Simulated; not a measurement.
### TlBr (Fm-3m): from the cell to its phonons

Symmetry: Fm-3m, No. 225, cubic system. The conventional cell has a = 6.422 Å, b = 6.422 Å, c = 6.422 Å, α = 90.00°, β = 90.00°, γ = 90.00°. Tl has 6 Br at 3.21 Å nearest. Nearest to Br lie 6 Tl at 3.21 Å. Farther neighbours and most contacts between anions are not listed.

```yaml
method: DFT LDA, scalar-relativistic, plane waves, PAW; PAW set soft_1
program: unnamed code
settings_of_one_run: cutoff 420 eV, 8×8×8 k-mesh, 4×4×4 q-mesh, fixed occupations, PAW set soft 1
cost: 6 runs, 46 s in all on 4 threads of AMD EPYC 9R45, shared host (the runs of this entry)
notes: Spin-orbit coupling is left out, which can matter for the heavy elements here. The PAW files were made for PBE and serve the other functionals too. With the macroscopic field of the longitudinal modes the top of the zone-centre spectrum lies at 114 cm⁻¹, against 68 cm⁻¹ without it. These are harmonic frequencies at zero temperature: anharmonic shifts, linewidths and thermal expansion are left out.
space_group_after_relaxation_within_0p01_a: Fm-3m
volume_per_atom: 33.1 Å³
gap_on_the_k_mesh: 1.50 eV
highest_optical_mode_at_the_zone_centre_no_lo_to_term: 67.6 cm⁻¹
top_of_the_zone_centre_spectrum_with_the_field: 114 cm⁻¹
lowest_optical_zone_centre_mode: 67.6 cm⁻¹
mean_high_frequency_dielectric_constant: 6.00
mean_static_dielectric_constant: 17.2
largest_born_charge_third_of_the_trace: 1.99 e
lowest_mode_on_the_q_mesh_acoustic_modes_at_gamma_apart: 12.3 cm⁻¹
highest_frequency_on_the_path_or_at_a_solved_wavevector: 114 cm⁻¹
zero_point_energy_per_atom: 11.1 meV
heat_capacity_at_300_k: 24.7 J/(mol atoms K)
vibrational_entropy_at_300_k: 59.5 J/(mol atoms K)
debye_temperature_second_moment: 121 K
imaginary_modes_on_the_4x4x4_q_mesh: none
```

The structure is a minimum as far as tested: no mode is imaginary at the 8 irreducible wavevectors of the 4×4×4 mesh, and the softest away from the acoustic zeros lies at 12 cm⁻¹. Without the field, the optical modes at Γ form one degenerate level at 68 cm⁻¹.

[Logs are printed without paths, hosts, clocks, repeated set-up lines and the standing remarks that a program may print on its own settings, such as how far it seeks lower states.]

[Hosts, paths, dates, database ids (printed as entryN), source tags and the programs' standing remarks are cut or masked in the printed files.]
